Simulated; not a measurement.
```yaml
crystal:
  lattice:
    - [4.9636, 0.0, 0.0]
    - [0.0, 4.9636, 0.0]
    - [0.0, 0.0, 4.9636]
  atoms:
    - { symbol: Pr, position: [0.5, 0.5, 0.0], spin: 2.0 }
    - { symbol: Pr, position: [0.5, 0.0, 0.5], spin: 2.0 }
    - { symbol: Pr, position: [0.0, 0.5, 0.5], spin: 2.0 }
    - { symbol: In, position: [0.0, 0.0, 0.0] }
magnetization:
  spin_polarized: true
kpoints:
  mp_grid: { grid: [8, 8, 8] }
  band_path:
    path:
      - [[0.0, 0.0, 0.0], [0.0, 0.5, 0.0], [0.5, 0.5, 0.0], [0.0, 0.0, 0.0], [0.5, 0.5, 0.5], [0.0, 0.5, 0.0]]
      - [[0.5, 0.5, 0.5], [0.5, 0.5, 0.0]]
    npoints: 8
scf:
  occupations: { method: fermi_dirac, width: 0.05 }
  n_extra_bands: 10
hamiltonian:
  xc: lda
  pseudopotentials: { kind: paw }
  hubbard: [{ species: Pr, l: f, u_eff: 6 }]
output:
  forces: true
  stress: true
  dos:
    projected: true
    de: 0.05
    e_range: [-30, 12]
    nscf_kmesh: { grid: [10, 10, 10] }
  fatbands: true
  eigenstates:
    kpoints:
      - [0.0, 0.0, 0.0]
      - [0.0, 0.08333333, 0.0]
      - [0.0, 0.16666667, 0.0]
      - [0.0, 0.25, 0.0]
      - [0.0, 0.33333333, 0.0]
      - [0.0, 0.41666667, 0.0]
      # [... 44 more points ...]
      - [0.16666667, 0.0, 0.0]
      - [0.08333333, 0.0, 0.0]
    e_range: [-9.0, 4.0]
    unfold: { supercell_matrix: [[-1, 1, 1], [1, -1, 1], [1, 1, -1]] }
# title: Pr3In: unfolded bands
# method: DFT, LDA+U, plane-wave PAW, default files, scalar-relativistic
# program: unnamed code
# settings: cutoff 420 eV, 8×8×8 k-mesh, Fermi-Dirac occupations, smearing width 0.05 eV, collinear spin, photon energies (21.2, 40.8, 1486.7, 8047.8) eV, gaussian fwhm 0.45 eV, lorentzian fwhm at zero 0.05 eV, lorentzian slope 0.03 eV per eV, sample temperature 20 K, light linear, analyser angle 10 deg from the beam (unpolarised) or the polarisation (linear), emission gaussian fwhm 0.5 eV, DOS k mesh 10×10×10, DOS method tetrahedron, spectral half width 0.2 eV, supercell matrix ([-1, 1, 1], [1, -1, 1], [1, 1, -1]), primitive lattice ([0.0, 2.4818, 2.4818], [2.4818, 0.0, 2.4818], [2.4818, 2.4818, 0.0]) Å, paw, starting moments 2 2 2 0 μB
# cost: 1 run, 4.7 min in all on 2 threads of Arm Neoverse V1, shared host (the runs of this entry)
# notes: In doubt: a part-filled 4f shell, where there is one, can sit in one of many states, so energies may not be the lowest and differences between runs may mislead; derivatives with an open 4f shell can jump between states, which bears on forces and vibrations. The run is spin-polarised, with a total moment of 7.05 μB a cell (absolute 7.07). The program’s warnings: filled band counts differ across k points, given moment on shells and open shell order in doubt. At 1486.7 eV the valence spectrum has its highest listed peaks within 13 eV at 0.8 eV (Pr 5d) and 4.2 eV (Pr 4f), and the deeper In 4d line at 13.7 eV is higher still (without the spin–orbit splitting that a measurement shows). Band theory can’t give the multiplets or the screened and unscreened peaks that open f shells show in photoemission, so the f part is a rough guide. Spin–orbit coupling is left out, which matters for the heavy atoms here.
# least gap of the main run, on its meshes and path: under 0.05 eV or none
# weight of the stored levels near the edges (6 eV each way at most) held by levels of under half a state: 70 %, in 17.7 levels a point
# strongest listed peak within 13 eV of the zero, at 1486.7 eV: 4.2 eV binding, mostly Pr 4f
# strongest listed peak within 13 eV of the zero, at 21.2 eV: 0.8 eV binding, mostly Pr 5d
# Pr 4f centre of the filled part: -4.15 eV (2.0 states an atom)
```

[Logs are printed without paths, hosts, clocks, repeated set-up lines and the standing remarks that a program may print on its own settings, such as how far it seeks lower states.]

[Hosts, paths, dates, database ids (printed as entryN), source tags and the programs' standing remarks are cut or masked in the printed files.]

[Maps of the electrostatic potential energy from the program leave out the sawtooth potential of an applied field or a dipole correction, so their vacuum need not be flat; work functions include it.]
